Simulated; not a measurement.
## Bi (R-3m, 2 atoms in the cell): stress along the axis against strain, fitted and tested on a withheld row

The database entry behind the starting cell lists a temperature near 78 K, so it need not match the best structure at ambient conditions.

System: Bi (R-3m, 2 atoms in the cell), 2 Bi in the cell. From the study “Bi (R-3m, 2 atoms in the cell) under uniaxial strain along c”.

Method: DFT LDA, scalar-relativistic, plane waves, PAW; PAW set soft_1. Settings shared by all rows: cutoff 420 eV, 12×12×12 k-mesh. Spin-orbit coupling is left out, which can matter for the heavy elements here. The PAW files were made for PBE; the program adapts parts of them to the functional of the run, but their partial waves stay those of PBE, an approximation that was not tested in this session. Only the zone centre was solved, so an instability at another wavevector cannot show here.

Stress is positive in compression; energies are extrapolated to zero smearing, and E0 is that at rest; the edges not held and the atoms are relaxed in each cell; all runs use 12×12×12 k points and Methfessel-Paxton smearing of 0.2 eV.

Computed values, one withheld:

```tsv
strain (%)	stress along the axis (GPa)
-4	1.481
-3	1.095
-2	0.718
-1	?
0	0.003
1	-0.336
2	-0.652
3	-0.945
4	-1.210
```

Fit the rows given and predict the stress along the axis at strain = -1 %.

**Law.** Hooke's law makes the stress proportional to the strain at first, and higher-order elasticity bends the line, so a cubic is fitted; stress is positive in compression. In symbols, σ = c0 + c1 x + c2 x² + c3 x³, x in %, with stress along the axis in GPa.

**Fit.** Least squares on 8 rows gives c0 = 3.0227e-4, c1 = -0.34466, c2 = 0.0084021 and c3 = 5.1821e-4.

```tsv
strain (%)	computed	fit	computed − fit
-4	1.481	1.4802	0.0008
-3	1.095	1.0959	-0.0009
-2	0.718	0.7191	-0.0011
0	0.003	0.0003	0.0027
1	-0.336	-0.3354	-0.0006
2	-0.652	-0.6513	-0.0007
3	-0.945	-0.9441	-0.0009
4	-1.210	-1.2107	0.0007
```

The slope at zero strain gives a Young’s modulus of −100 c1 = 34.5 GPa along c.

**Prediction.** At strain = -1 % the law predicts 0.3528 GPa. The computed value is 0.352 GPa, 0.0008 below the prediction (0.2 % of it). The row lies between fitted rows, so this is an interpolation. The miss is smaller than the rms residual of the fit, 0.0012.

Wall times in the study that this comes from, which may hold more runs than are used here (LDA, Bi, 2 atoms, k-mesh 12×12×12, cutoff 420 eV), all on 4 threads of Arm Neoverse V1, shared host:

| run | runs | wall time |
| --- | --- | --- |
| cell relaxation | 10 | 15 to 39 s each |
| DFPT phonons | 9 | 36 to 41 s each |

[Logs are printed without paths, hosts, clocks, repeated set-up lines and the standing remarks that a program may print on its own settings, such as how far it seeks lower states.]

[Hosts, paths, dates, database ids (printed as entryN), source tags and the programs' standing remarks are cut or masked in the printed files.]
